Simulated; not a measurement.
# SrO (Fm-3m): P_O, q = +1, part 2 of 2

One charge state (+1) of a substitutional impurity in SrO (Fm-3m), run in a cell of 54 host atoms with 1 O taken out and 1 P put in.

Plane-wave PAW DFT, r2SCAN; relaxation and single points of a defect supercell at fixed charge in a uniform background.

So far: Starting point; Relaxing the atoms, r2SCAN.

**3. Single point**

Level of this step: plane-wave PAW DFT, r2SCAN; single point of a charged defect supercell on the structure relaxed with r2SCAN; PAW set soft_1.

The relaxed structure is kept and the sampling changed to a 2×2×2 shifted mesh. This run also reports how far each state near the gap is spread, and the spin density at the nuclei.

The sampling is now a 2×2×2 shifted mesh.

The input, qp1_M2.point/input.yaml:

```yaml
crystal:
  checkpoint: "../qp1_M2.relax.run"
  host: checkpoint
total_charge: 1
basis:
  ecutwfc: 500
  xc_grid: 2
hamiltonian:
  xc: r2scan
  pseudopotentials: { kind: paw, paw: { folder: soft_1 } }
kpoints:
  mp_grid: { grid: [2, 2, 2], shift: [0.5, 0.5, 0.5] }
magnetization:
  spin_polarized: true
  initial_magnetization: 2
  spin_locking: { lock_magnetization: hard }
scf:
  occupations: { method: fermi_dirac, width: 0.01 }
  max_iter: 100
output:
  forces: true
  eigenvalues: true
  charged_corrections:
    epsilon: 3.86
    static_epsilon: 21.43
    defect_position: [0.666667, 0.666667, 0.333333]
  eigenstates: { localisation: true }
  populations: true
  efg: {}
checkpoint:
  read: "../qp1_M2.relax.run"
  write: "../qp1_M2.point.run"
  compress: false
  write_wavefunctions: false
  write_every: 100000
```

The run is started by

```
dft run input.yaml --threads 4 --pin off --max-ram 15073MiB --backend cpu --events-out ev --progress --plain --runs-dir out
```

Numbers of over 12 decimals in the logs are rounded to 6 here.

Log:

```text
[...]
crystal.checkpoint: the structure is that of <dir>, a `relax` run, at its step 8: its result, under r2scan at a charge of 1 e; 54 atoms read, 0 with a starting moment; crystal.structure_sha256 for this input is
Sr: output.efg is read without spin–orbit coupling, which moves field gradients at and beside such atoms by some per cent and up to a factor of two; PAW files take it under magnetization.noncollinear and magnetization.spin_orbit
[...]
Crystal: 54 atoms, lattice volume = 927.516 Å³
Basis set: ecut = 500 eV, 23505 PW (Γ), exchange–correlation on 160×160×160 points (8 copies of the dense FFT grid, shifted against one another)
Bands: 270, of which v1, the nominal top of the filled ones, is band 215 counted from 1 (214 counted from 0)
Symmetry: 1 space group operations
[...]
k-points: 4 of 8 (time reversal used)
[...]
Stability of the state it starts from, as read at its close in the collinear treatment: not read, because the mixer in use, unlike msr1, does not test its closes by its own steps (another_mixer); its run was given moments
Starting moments: Σ|m| = 2 μB on 54 of 54 sites; this step starts from the density that it was given
[...]
SCF iter  14: F=-111625.822257 eV  HF=-111625.822257 eV  |F-HF|=1.67e-9  |Δ(HF+E_count)|=   4.50e-8  Δρ=6.02e-7 (↑2.82e-7 ↓6.02e-7)  dr2=4.50e-9  dr2_τ=3.48e-11  dr2_m=4.53e-10  M=2.000 μB ∫|m|=2.178 μB  ethr=2.89e-12  ⟨swp⟩=6.0  Hψ=8708  notcnv=0
SCF 1 converged in 14 iterations: F = -111625.822257 eV  dr2 = 4.50e-9
[...]
this state was not tested for a lower state beside it, because the mixer in use, unlike msr1, does not test its closes by its own steps (another_mixer; see scf.mixing.algorithm and scf.lower_state_search)
SCF converged after 14 iterations
Magnetization: 2.0000 μB (216.0000 up, 214.0000 down)
Absolute magnetization: 2.1763 μB (∫|ρ↑−ρ↓|, with the PAW one-centre terms)
[...]
Per-site moments (μB) at R_I (Å): [(0.000314481, 1.059193), (0.029747, 0.984347), (0.000313961, 1.059288), [... 51 left out ...]
Free energy (F): -111625.822257 eV
[...]
Internal energy: -111625.822257 eV  (E = F + TS)
E sigma→0 (E₀):  -111625.822257 eV
Fermi energy:    8.311612 (↑ 9.690487, ↓ 8.311612) eV
[...]
--- Forces (eV/Å), atoms counted from 1 ---
  atom   1  Sr     0.00799272     0.01037256    -0.00146727
  atom   2  O      0.02079415     0.01953470     0.00993401
  [... 7 atoms left out ...]
  atom  10  O      0.01396716    -0.01736177     0.00030620
  [... 3 atoms left out ...]
  atom  14  O      0.01376359    -0.00005806    -0.01299112
  [... 12 atoms left out ...]
  atom  27  Sr     0.02035360     0.02309366    -0.01572147
  [... 3 atoms left out ...]
  atom  31  Sr     0.02005469    -0.02662518     0.02050684
  [... 1 atom left out ...]
  atom  33  Sr     0.01784239    -0.02288062    -0.01927517
  [... 4 atoms left out ...]
  atom  38  O     -0.00036651     0.01817937    -0.01317772
  [... 4 atoms left out ...]
  atom  43  Sr    -0.01731225     0.02238195     0.01950982
  [... 1 atom left out ...]
  atom  45  Sr    -0.02049911     0.02666222    -0.01934689
  [... 3 atoms left out ...]
  atom  49  Sr    -0.02000790    -0.02298784     0.01508774
  [... 2 atoms left out ...]
  atom  52  P      0.00033162     0.00017743     0.00109413
  [... 2 atoms left out ...]
  max |Σ_I F_I| component: 8.79e-3 eV/Å
--- PAW observables at the nuclei: V_zz in 10²¹ V/m², potentials from the cell's mean, atoms counted from 1 ---
  [... 18 lines on atoms farther from the defect left out ...]
  atom  10  O  V_zz =    +0.969619   η = 0.5754   by run symmetry: allowed
            electrostatic potential = -626.013006 V   contact ρ = 2155.922189 e/Å³   contact ρ_s (e/Å³): all electrons +0.059311, valence +0.115963
  [... 6 lines on atoms farther from the defect left out ...]
  atom  14  O  V_zz =    +0.972915   η = 0.5764   by run symmetry: allowed
[...]
atom  27  Sr V_zz =    -1.396846   η = 0.2449   by run symmetry: allowed
[...]
atom  31  Sr V_zz =    -1.526740   η = 0.1772   by run symmetry: allowed
[...]
atom  33  Sr V_zz =    -1.398043   η = 0.2401   by run symmetry: allowed
[...]
atom  38  O  V_zz =    +0.971577   η = 0.5787   by run symmetry: allowed
[...]
atom  43  Sr V_zz =    -1.396351   η = 0.2360   by run symmetry: allowed
[...]
atom  45  Sr V_zz =    -1.525379   η = 0.1745   by run symmetry: allowed
[...]
atom  49  Sr V_zz =    -1.400436   η = 0.2413   by run symmetry: allowed
[...]
atom  52  P  V_zz =   -19.938018   η = 0.0005   by run symmetry: allowed
[...]
--- Charged-cell corrections in eV (Makov–Payne, q = +1.000 e, ε = 3.860 of the electrons, 21.430 with the ions) ---
[...]
E_corr1          = +0.552417  (monopole, q²α_M/2εL)
  F Makov-Payne    = n/a  (the rows are of the electrons' constant alone; dft place-levels tells what screens the charge)
[...]
--- Band table (eV; the first three rows and the last of 8) ---
[...]
[... further k-points left out ...]
--- Löwdin populations: 54 sites ---
  site symbol       q [e]    m [muB]
     0     Sr      8.3281    -0.0002
     1      O      7.3669     0.0313
  [... 7 atoms left out ...]
     9      O      7.3544     0.0349
  [... 3 atoms left out ...]
    13      O      7.3545     0.0349
  [... 12 atoms left out ...]
    26     Sr      8.3255     0.0060
  [... 3 atoms left out ...]
    30     Sr      8.3260     0.0055
  [... 1 atom left out ...]
    32     Sr      8.3256     0.0060
  [... 4 atoms left out ...]
    37      O      7.3544     0.0350
  [... 4 atoms left out ...]
    42     Sr      8.3256     0.0060
  [... 1 atom left out ...]
    44     Sr      8.3261     0.0055
  [... 3 atoms left out ...]
    48     Sr      8.3255     0.0060
  [... 2 atoms left out ...]
    51      P      5.9173     1.5234
  [... 2 atoms left out ...]
  spilling = 0.017960 (of n_electrons = 430.000000)
```

Elapsed: 7.7 min, on 4 threads of Intel Xeon Platinum 8175M at 2.50GHz (Skylake/Cascade Lake), shared host; peak memory 6.4 GiB; 27 min of CPU time.

Under r2SCAN at a 2×2×2 shifted mesh the largest force component on this structure is 0.03 eV/Å.

From eigenstates.tsv, first k-point; energies on the run's zero. The participation number counts the atoms that a state is spread over, of 54; bands count from 0.

| spin | band | energy (eV) | occupation | participation | largest share on | share |
| --- | --- | --- | --- | --- | --- | --- |
| down | 208 | 7.516 | 1.00 | 18.0 | O4 | 0.09 |
| down | 209 | 7.518 | 1.00 | 19.7 | O32 | 0.09 |
| down | 210 | 7.518 | 1.00 | 20.5 | O6 | 0.08 |
| down | 211 | 7.590 | 1.00 | 18.4 | O28 | 0.08 |
| down | 212 | 7.591 | 1.00 | 18.4 | O18 | 0.07 |
| down | 213 | 8.034 | 1.00 | 3.8 | P52 | 0.50 |
| down | 214 | 8.678 | 0.00 | 2.8 | P52 | 0.59 |
| down | 215 | 8.678 | 0.00 | 2.8 | P52 | 0.59 |
| down | 216 | 11.855 | 0.00 | 49.1 | Sr27 | 0.03 |
| down | 217 | 11.855 | 0.00 | 49.1 | Sr31 | 0.03 |
| down | 218 | 11.940 | 0.00 | 47.2 | P52 | 0.04 |
| up | 210 | 7.504 | 1.00 | 18.3 | O32 | 0.09 |
| up | 211 | 7.505 | 1.00 | 17.4 | O4 | 0.10 |
| up | 212 | 7.505 | 1.00 | 19.6 | O18 | 0.08 |
| up | 213 | 7.591 | 1.00 | 21.6 | O28 | 0.07 |
| up | 214 | 7.592 | 1.00 | 21.5 | O28 | 0.07 |
| up | 215 | 7.774 | 1.00 | 5.1 | P52 | 0.42 |
| up | 216 | 11.799 | 0.00 | 46.8 | P52 | 0.04 |
| up | 217 | 11.800 | 0.00 | 46.9 | P52 | 0.04 |
| up | 218 | 11.910 | 0.00 | 45.4 | P52 | 0.05 |
| up | 219 | 12.254 | 0.00 | 46.9 | P52 | 0.04 |
| up | 220 | 12.254 | 0.00 | 46.9 | P52 | 0.04 |

Under r2SCAN at the first k-point of a 2×2×2 shifted mesh, the highest filled state is spin down, spread over 4 of 54 atoms, and the lowest empty one, 0.64 eV above it, is spin down, spread over 3 of 54 atoms.

Löwdin populations of the atoms near the centre, and their excess over far atoms of the same element, which can also hold differences between inequivalent host sites (the log counts sites from 0):

| atom | distance from the centre (Å) | electrons | excess |
| --- | --- | --- | --- |
| P52 | 0.00 | 5.917 | - |
| Sr43 | 2.81 | 8.326 | -0.002 |
| Sr31 | 2.82 | 8.326 | -0.001 |
| Sr49 | 2.82 | 8.326 | -0.002 |
| Sr27 | 2.82 | 8.326 | -0.002 |
| Sr45 | 2.82 | 8.326 | -0.001 |
| Sr33 | 2.82 | 8.326 | -0.002 |
| O14 | 3.64 | 7.354 | -0.015 |

The largest moments in the atoms' spheres: P52 1.00, O38 0.03, O10 0.03, O22 0.03, O14 0.03, O48 0.03 μB.

Contact couplings A = (2/3) μ0 ge μB gN μN ρs / (2S h), for each element's most abundant magnetic isotope:

| atom | isotope | distance from the centre (Å) | contact spin density (e/Å³) | A (MHz) |
| --- | --- | --- | --- | --- |
| P52 | 31P | 0.00 | 0.485 | 65.1 |
| Sr27 | 87Sr | 2.82 | 0.208 | -3.0 |
| Sr49 | 87Sr | 2.82 | 0.207 | -3.0 |
| Sr33 | 87Sr | 2.82 | 0.207 | -3.0 |
| Sr43 | 87Sr | 2.81 | 0.206 | -3.0 |
| O38 | 17O | 3.64 | 0.0594 | -2.7 |
| O10 | 17O | 3.64 | 0.0593 | -2.7 |
| O14 | 17O | 3.64 | 0.0593 | -2.7 |
| O22 | 17O | 3.64 | 0.0592 | -2.7 |
| O48 | 17O | 3.64 | 0.0592 | -2.7 |

From the caveats of place-levels on the r2SCAN run of this state at a 2×2×2 shifted mesh, each cut to its opening words:

- charge +1 (2 μB): it parts from the run at its places by a charge that spreads by about 1.6 Å along one vector (1.5 Å or more is wide), by its potential at epsilon 3.86, taken [...]
- charge +1 (2 μB): its alignment with the host at atomic sites is doubtful: the cell is too small to show whether the defect's potential has decayed: take a larger one
- charge +1 (2 μB): flagged: stability check not made

**4. Summary of results**

```yaml
charge: +1
total_moment: 2.00 μB, locked in the input
energy_gained_in_the_first_finished_relaxation_of_this_state_as_set_up: 2.88 eV, from the randomly displaced start
largest_displacement_from_the_ideal_sites: 0.24 Å
neighbours_of_p52: Sr 2.82, Sr 2.82, Sr 2.82, Sr 2.82, Sr 2.82, Sr 2.82 Å
correction_by_place_levels_image_charge_and_alignment_r2scan: 0.26 eV
move_of_p52_off_its_site: 0.00 Å
highest_filled_state_at_the_first_k_point: spin down, spread over 4 of 54 atoms
lowest_empty_state_at_the_first_k_point: 0.64 eV above it, spin down, spread over 3 of 54 atoms
largest_moment_in_an_atom_s_sphere: 1.00 μB on P52
largest_contact_hyperfine_coupling: 65 MHz (31P, P52)
```

In words: At charge +1 the cell relaxes by 2.88 eV from its start (a figure that depends in part on that start) in its first finished relaxation; after the last one (r2SCAN) atoms stand up to 0.24 Å from the ideal sites; at the first k-point the highest filled state is spread over 4 of 54 atoms and the lowest empty one lies 0.64 eV above it. place-levels (r2SCAN) holds charge +1 at 2 μB (lowest) and 0 μB (0.56 eV over the lowest), and puts (+1/0) at 0.75 eV above the valence top, with a gap of 3.80 eV. The energy fell by 2.875 eV from the randomly displaced start; against the sites as typed, Sr45 ends farthest off, by 0.24 Å, once the mean shift is taken out. Against a neutral run at the same places, place-levels reads the difference in charge as wide (1.64 Å where it is widest against the cell, wide from 1.55 Å); the carrier so read can be that of either run. Keep in mind: r2SCAN makes the gap too small and tends to spread out bound carriers.

[Logs are printed without paths, hosts, clocks, repeated set-up lines and the standing remarks that a program may print on its own settings, such as how far it seeks lower states.]

[Hosts, paths, dates, database ids (printed as entryN), source tags and the programs' standing remarks are cut or masked in the printed files.]

[A defect's name tells the site on which it was built; relaxed atoms can leave that site.]

[For some hosts the program warned that the k-mesh of the response run may be too coarse for force constants and the static dielectric constant; such warnings are not shown here.]
